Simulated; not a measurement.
# YWClO4 (C2/m): the host for defect calculations, part 3 of 4

Before any defect goes in: YWClO4 (C2/m) at rest, and how it screens a charge.

Plane-wave PAW DFT, PBEsol; relaxation of the host's cell and atoms; PAW set soft_1 (the session's first sound run).

So far. Step 3 (Dielectric tensors of the host): The principal values of the electronic dielectric tensor are 3.38, 3.65 and 3.81. The principal values of the static dielectric tensor are 8.78, 8.84 and 9.64.

## (6) Defect free supercell relaxed from its symmetric sites

This cell, the one that will hold the defects, is built from the relaxed host. Its coarser k-points can move the atoms a little, so it is relaxed from the symmetric sites, as the reference for the test of stability.

This step: plane-wave PAW DFT, PBEsol; relaxation of the defect-free supercell from its symmetric sites; PAW set soft_1.

Contents of pristine.symmetric/input.yaml:

```yaml
crystal:
  lattice:
    - [-2.058985382, 7.2494873884, 6.5018828275]
    - [8.1610976598, 0.0, 6.4542816401]
    - [10.2200830418, 7.2494873884, -0.0476011875]
  atoms:
    - { symbol: "Y", position: [0.05459901, 0.3326138925, 0.44540099] }
    - { symbol: "Y", position: [0.05459901, 0.3326138925, 0.94540099] }
    - { symbol: "Y", position: [0.55459901, 0.8326138925, 0.44540099] }
    - { symbol: "Y", position: [0.55459901, 0.8326138925, 0.94540099] }
    - { symbol: "Y", position: [0.44540099, 0.1673861075, 0.05459901] }
    - { symbol: "Y", position: [0.44540099, 0.1673861075, 0.55459901] }
    - { symbol: "Y", position: [0.94540099, 0.6673861075, 0.05459901] }
    - { symbol: "Y", position: [0.94540099, 0.6673861075, 0.55459901] }
    - { symbol: W, position: [0.3139780857, 0.4510097278, 0.1860219143] }
    - { symbol: W, position: [0.3139780857, 0.4510097278, 0.6860219143] }
    - { symbol: W, position: [0.8139780857, 0.9510097278, 0.1860219143] }
    - { symbol: W, position: [0.8139780857, 0.9510097278, 0.6860219143] }
    - { symbol: W, position: [0.1860219143, 0.0489902722, 0.3139780857] }
    - { symbol: W, position: [0.1860219143, 0.0489902722, 0.8139780857] }
    - { symbol: W, position: [0.6860219143, 0.5489902722, 0.3139780857] }
    - { symbol: W, position: [0.6860219143, 0.5489902722, 0.8139780857] }
    - { symbol: Cl, position: [0.3781462214, 0.8869176697, 0.1218537786] }
    - { symbol: Cl, position: [0.3781462214, 0.8869176697, 0.6218537786] }
    - { symbol: Cl, position: [0.8781462214, 0.3869176697, 0.1218537786] }
    - { symbol: Cl, position: [0.8781462214, 0.3869176697, 0.6218537786] }
    - { symbol: Cl, position: [0.1218537786, 0.6130823303, 0.3781462214] }
    - { symbol: Cl, position: [0.1218537786, 0.6130823303, 0.8781462214] }
    - { symbol: Cl, position: [0.6218537786, 0.1130823303, 0.3781462214] }
    - { symbol: Cl, position: [0.6218537786, 0.1130823303, 0.8781462214] }
    - { symbol: O, position: [0.1319219253, 0.1768685819, 0.3680780747] }
    - { symbol: O, position: [0.1319219253, 0.1768685819, 0.8680780747] }
    - { symbol: O, position: [0.6319219253, 0.6768685819, 0.3680780747] }
    - { symbol: O, position: [0.6319219253, 0.6768685819, 0.8680780747] }
    - { symbol: O, position: [0.3680780747, 0.3231314181, 0.1319219253] }
    - { symbol: O, position: [0.3680780747, 0.3231314181, 0.6319219253] }
    - { symbol: O, position: [0.8680780747, 0.8231314181, 0.1319219253] }
    - { symbol: O, position: [0.8680780747, 0.8231314181, 0.6319219253] }
    - { symbol: O, position: [0.1771270919, 0.1667473752, 0.1312694883] }
    - { symbol: O, position: [0.1771270919, 0.1667473752, 0.6312694883] }
    - { symbol: O, position: [0.6771270919, 0.6667473752, 0.1312694883] }
    - { symbol: O, position: [0.6771270919, 0.6667473752, 0.6312694883] }
    - { symbol: O, position: [0.3228729081, 0.3332526248, 0.3687305117] }
    - { symbol: O, position: [0.3228729081, 0.3332526248, 0.8687305117] }
    - { symbol: O, position: [0.8228729081, 0.8332526248, 0.3687305117] }
    - { symbol: O, position: [0.8228729081, 0.8332526248, 0.8687305117] }
    - { symbol: O, position: [0.1312694883, 0.5248560446, 0.1771270919] }
    - { symbol: O, position: [0.1312694883, 0.5248560446, 0.6771270919] }
    - { symbol: O, position: [0.6312694883, 0.0248560446, 0.1771270919] }
    - { symbol: O, position: [0.6312694883, 0.0248560446, 0.6771270919] }
    - { symbol: O, position: [0.3687305117, 0.9751439554, 0.3228729081] }
    - { symbol: O, position: [0.3687305117, 0.9751439554, 0.8228729081] }
    - { symbol: O, position: [0.8687305117, 0.4751439554, 0.3228729081] }
    - { symbol: O, position: [0.8687305117, 0.4751439554, 0.8228729081] }
    - { symbol: O, position: [0.416103131, 0.6190029851, 0.083896869] }
    - { symbol: O, position: [0.416103131, 0.6190029851, 0.583896869] }
    - { symbol: O, position: [0.916103131, 0.1190029851, 0.083896869] }
    - { symbol: O, position: [0.916103131, 0.1190029851, 0.583896869] }
    - { symbol: O, position: [0.083896869, 0.8809970149, 0.416103131] }
    - { symbol: O, position: [0.083896869, 0.8809970149, 0.916103131] }
    - { symbol: O, position: [0.583896869, 0.3809970149, 0.416103131] }
    - { symbol: O, position: [0.583896869, 0.3809970149, 0.916103131] }
basis:
  ecutwfc: 420
  xc_grid: 2
hamiltonian:
  xc: pbesol
  pseudopotentials: { kind: paw, paw: { folder: soft_1 }, xc_functional: pbe }
kpoints:
  mp_grid: { grid: [1, 1, 1], shift: [0.25, 0.25, 0.25] }
scf:
  occupations: { method: fermi_dirac, width: 0.01 }
  max_iter: 80
output:
  forces: true
relax:
  f_tol: 0.01
  max_steps: 60
  escape_saddle: false
checkpoint:
  write: "../pristine.symmetric.run"
  compress: false
  write_wavefunctions: false
  write_every: 100000
```

Started as:

```bash
$ dft run input.yaml --threads 4 --pin off --max-ram 7536MiB --backend cpu --events-out ev --progress --plain --runs-dir out
```

Numbers of over 12 decimals in the logs are rounded to 6 here.

Output:

```text
[...]
Crystal: 56 atoms, lattice volume = 962.033 Å³
Basis set: ecut = 420 eV, 18833 PW (Γ), exchange–correlation on 144×144×180 points (8 copies of the dense FFT grid, shifted against one another)
Bands: 280, of which v1, the nominal top of the filled ones, is band 224 counted from 1 (223 counted from 0)
Symmetry: 8 space group operations
k-points: 1
[...]
SCF iter   1: F=—  HF=-138948.470955 eV  |F-HF|=—  |Δ(HF+E_count)|=         —  Δρ=7.88e-2  dr2=1.18e2  ethr=3.10e-3  ⟨swp⟩=6.0  Hψ=980  notcnv=0  defer=28
[...]
SCF iter  11: F=-138920.597807 eV  HF=-138920.597803 eV  |F-HF|=3.69e-6  |Δ(HF+E_count)|=   5.58e-5  Δρ=1.25e-5  dr2=1.94e-6  ethr=5.58e-10  ⟨swp⟩=3.0  Hψ=873  notcnv=0
SCF 1 converged in 11 iterations: F = -138920.597807 eV  dr2 = 1.94e-6
[...]
relax step   1: F+E_penalty+E_count = -138920.59780694 eV  Δ(F+E_penalty+E_count) = +0.000e0 eV  max|allowed force component| = 1.405e-2 eV/Å  Δτ_max = 0.0000 Å  (11 SCF iters, dr2 threshold 2.50e-6 eV, accepted)
[...]
relax step   2: F+E_penalty+E_count = -138920.59818746 eV  Δ(F+E_penalty+E_count) = -3.805e-4 eV  max|allowed force component| = 1.204e-2 eV/Å  Δτ_max = 0.0058 Å  (7 SCF iters, accepted)
SCF iter   1: F=—  HF=-138920.597262 eV  |F-HF|=—  |Δ(HF+E_count)|=         —  Δρ=1.83e-4  dr2=1.53e-4  ethr=3.02e-7  ⟨swp⟩=2.0  Hψ=496  notcnv=0  defer=50
[...]
SCF iter   5: F=-138920.598441 eV  HF=-138920.598441 eV  |F-HF|=2.94e-9  |Δ(HF+E_count)|=   1.27e-7  Δρ=2.47e-6  dr2=7.69e-8  ethr=2.23e-11  ⟨swp⟩=3.0  Hψ=970  notcnv=0
SCF 3 converged in 5 iterations: F = -138920.598441 eV  dr2 = 7.69e-8
relax step   3: F+E_penalty+E_count = -138920.59844128 eV  Δ(F+E_penalty+E_count) = -2.538e-4 eV  max|allowed force component| = 5.966e-3 eV/Å  Δτ_max = 0.0019 Å  (5 SCF iters, accepted)
SCF converged after 5 iterations
Free energy (F): -138920.598441 eV
[...]
Internal energy: -138920.598441 eV  (E = F + TS)
E sigma→0 (E₀):  -138920.598441 eV
Fermi energy:    6.857022 eV
[...]
--- Forces (eV/Å), atoms counted from 1 ---
  atom   1  Y      0.00193511    -0.00188747     0.00082813
  atom   2  Y      0.00193511    -0.00188747     0.00082813
  atom   3  Y      0.00193511    -0.00188747     0.00082813
  atom   4  Y      0.00193511    -0.00188747     0.00082813
  atom   5  Y     -0.00193511     0.00188747    -0.00082813
  atom   6  Y     -0.00193511     0.00188747    -0.00082813
  atom   7  Y     -0.00193511     0.00188747    -0.00082813
  atom   8  Y     -0.00193511     0.00188747    -0.00082813
  atom   9  W      0.00524636     0.00525498     0.00145551
  atom  10  W      0.00524636     0.00525498     0.00145551
  atom  11  W      0.00524636     0.00525498     0.00145551
  atom  12  W      0.00524636     0.00525498     0.00145551
  atom  13  W     -0.00524636    -0.00525498    -0.00145551
  atom  14  W     -0.00524636    -0.00525498    -0.00145551
  atom  15  W     -0.00524636    -0.00525498    -0.00145551
  atom  16  W     -0.00524636    -0.00525498    -0.00145551
  atom  17  Cl     0.00039297    -0.00210995     0.00164262
  atom  18  Cl     0.00039297    -0.00210995     0.00164262
  atom  19  Cl     0.00039297    -0.00210995     0.00164262
  atom  20  Cl     0.00039297    -0.00210995     0.00164262
  atom  21  Cl    -0.00039297     0.00210995    -0.00164262
  atom  22  Cl    -0.00039297     0.00210995    -0.00164262
  atom  23  Cl    -0.00039297     0.00210995    -0.00164262
  atom  24  Cl    -0.00039297     0.00210995    -0.00164262
  atom  25  O      0.00596647    -0.00207078     0.00200480
  atom  26  O      0.00596647    -0.00207078     0.00200480
  atom  27  O      0.00596647    -0.00207078     0.00200480
  atom  28  O      0.00596647    -0.00207078     0.00200480
  atom  29  O     -0.00596647     0.00207078    -0.00200480
  atom  30  O     -0.00596647     0.00207078    -0.00200480
  atom  31  O     -0.00596647     0.00207078    -0.00200480
  atom  32  O     -0.00596647     0.00207078    -0.00200480
  atom  33  O      0.00280192     0.00372886    -0.00136034
  atom  34  O      0.00280192     0.00372886    -0.00136034
  atom  35  O      0.00280192     0.00372886    -0.00136034
  atom  36  O      0.00280192     0.00372886    -0.00136034
  atom  37  O     -0.00280192    -0.00372886     0.00136034
  atom  38  O     -0.00280192    -0.00372886     0.00136034
  atom  39  O     -0.00280192    -0.00372886     0.00136034
  atom  40  O     -0.00280192    -0.00372886     0.00136034
[...]
atom  45  O     -0.00237997     0.00115960     0.00050024
  atom  46  O     -0.00237997     0.00115960     0.00050024
  atom  47  O     -0.00237997     0.00115960     0.00050024
  atom  48  O     -0.00237997     0.00115960     0.00050024
  atom  49  O     -0.00130440     0.00131899    -0.00333349
  atom  50  O     -0.00130440     0.00131899    -0.00333349
  atom  51  O     -0.00130440     0.00131899    -0.00333349
  atom  52  O     -0.00130440     0.00131899    -0.00333349
  atom  53  O      0.00130440    -0.00131899     0.00333349
  atom  54  O      0.00130440    -0.00131899     0.00333349
  atom  55  O      0.00130440    -0.00131899     0.00333349
  atom  56  O      0.00130440    -0.00131899     0.00333349
  max |Σ_I F_I| component: 2.82e-18 eV/Å
--- Relaxed structure (3 steps of the walk, 3 accepted, 0 SCFs on fresh bases) ---
  F+E_penalty+E_count = -138920.59844128 eV   max|allowed force component| = 5.966e-3 eV/Å
  atoms:
    - { symbol: Y, position: [0.054665, 0.332519, 0.445377] }
    - { symbol: Y, position: [0.054665, 0.332519, 0.945377] }
    - { symbol: Y, position: [0.554665, 0.832519, 0.445377] }
    - { symbol: Y, position: [0.554665, 0.832519, 0.945377] }
    - { symbol: Y, position: [0.445335, 0.167481, 0.054623] }
    - { symbol: Y, position: [0.445335, 0.167481, 0.554623] }
    - { symbol: Y, position: [0.945335, 0.667481, 0.054623] }
    - { symbol: Y, position: [0.945335, 0.667481, 0.554623] }
    - { symbol: W, position: [0.313881, 0.451081, 0.186023] }
    - { symbol: W, position: [0.313881, 0.451081, 0.686023] }
    - { symbol: W, position: [0.813881, 0.951081, 0.186023] }
    - { symbol: W, position: [0.813881, 0.951081, 0.686023] }
    - { symbol: W, position: [0.186119, 0.048919, 0.313977] }
    - { symbol: W, position: [0.186119, 0.048919, 0.813977] }
    - { symbol: W, position: [0.686119, 0.548919, 0.313977] }
    - { symbol: W, position: [0.686119, 0.548919, 0.813977] }
    - { symbol: Cl, position: [0.378111, 0.886958, 0.121604] }
    - { symbol: Cl, position: [0.378111, 0.886958, 0.621604] }
    - { symbol: Cl, position: [0.878111, 0.386958, 0.121604] }
    - { symbol: Cl, position: [0.878111, 0.386958, 0.621604] }
    - { symbol: Cl, position: [0.121889, 0.613042, 0.378396] }
    - { symbol: Cl, position: [0.121889, 0.613042, 0.878396] }
    - { symbol: Cl, position: [0.621889, 0.113042, 0.378396] }
    - { symbol: Cl, position: [0.621889, 0.113042, 0.878396] }
    - { symbol: O, position: [0.132031, 0.176889, 0.368006] }
    - { symbol: O, position: [0.132031, 0.176889, 0.868006] }
    - { symbol: O, position: [0.632031, 0.676889, 0.368006] }
    - { symbol: O, position: [0.632031, 0.676889, 0.868006] }
    - { symbol: O, position: [0.367969, 0.323111, 0.131994] }
    - { symbol: O, position: [0.367969, 0.323111, 0.631994] }
    - { symbol: O, position: [0.867969, 0.823111, 0.131994] }
    - { symbol: O, position: [0.867969, 0.823111, 0.631994] }
    - { symbol: O, position: [0.177068, 0.166653, 0.131318] }
    - { symbol: O, position: [0.177068, 0.166653, 0.631318] }
    - { symbol: O, position: [0.677068, 0.666653, 0.131318] }
    - { symbol: O, position: [0.677068, 0.666653, 0.631318] }
    - { symbol: O, position: [0.322932, 0.333347, 0.368682] }
    - { symbol: O, position: [0.322932, 0.333347, 0.868682] }
    - { symbol: O, position: [0.822932, 0.833347, 0.368682] }
    - { symbol: O, position: [0.822932, 0.833347, 0.868682] }
    - { symbol: O, position: [0.131204, 0.525247, 0.177186] }
    - { symbol: O, position: [0.131204, 0.525247, 0.677186] }
    - { symbol: O, position: [0.631204, 0.025247, 0.177186] }
    - { symbol: O, position: [0.631204, 0.025247, 0.677186] }
    - { symbol: O, position: [0.368796, 0.974753, 0.322814] }
    - { symbol: O, position: [0.368796, 0.974753, 0.822814] }
    - { symbol: O, position: [0.868796, 0.474753, 0.322814] }
    - { symbol: O, position: [0.868796, 0.474753, 0.822814] }
    - { symbol: O, position: [0.416282, 0.618790, 0.084229] }
    - { symbol: O, position: [0.416282, 0.618790, 0.584229] }
    - { symbol: O, position: [0.916282, 0.118790, 0.084229] }
    - { symbol: O, position: [0.916282, 0.118790, 0.584229] }
    - { symbol: O, position: [0.083718, 0.881210, 0.415771] }
    - { symbol: O, position: [0.083718, 0.881210, 0.915771] }
    - { symbol: O, position: [0.583718, 0.381210, 0.415771] }
    - { symbol: O, position: [0.583718, 0.381210, 0.915771] }
```

Elapsed: 21 s, on 4 threads of Arm Neoverse V1, shared host; peak memory 1.7 GiB.

No atom moved by 0.005 Å in the relaxation.

[end of part 3 of 4]

[Logs are printed without paths, hosts, clocks, repeated set-up lines and the standing remarks that a program may print on its own settings, such as how far it seeks lower states.]

[Hosts, paths, dates, database ids (printed as entryN), source tags and the programs' standing remarks are cut or masked in the printed files.]

[Runs of the host that timed out are not shown.]

[For some hosts the program warned that the k-mesh of the response run may be too coarse for force constants and the static dielectric constant; such warnings are not always shown.]
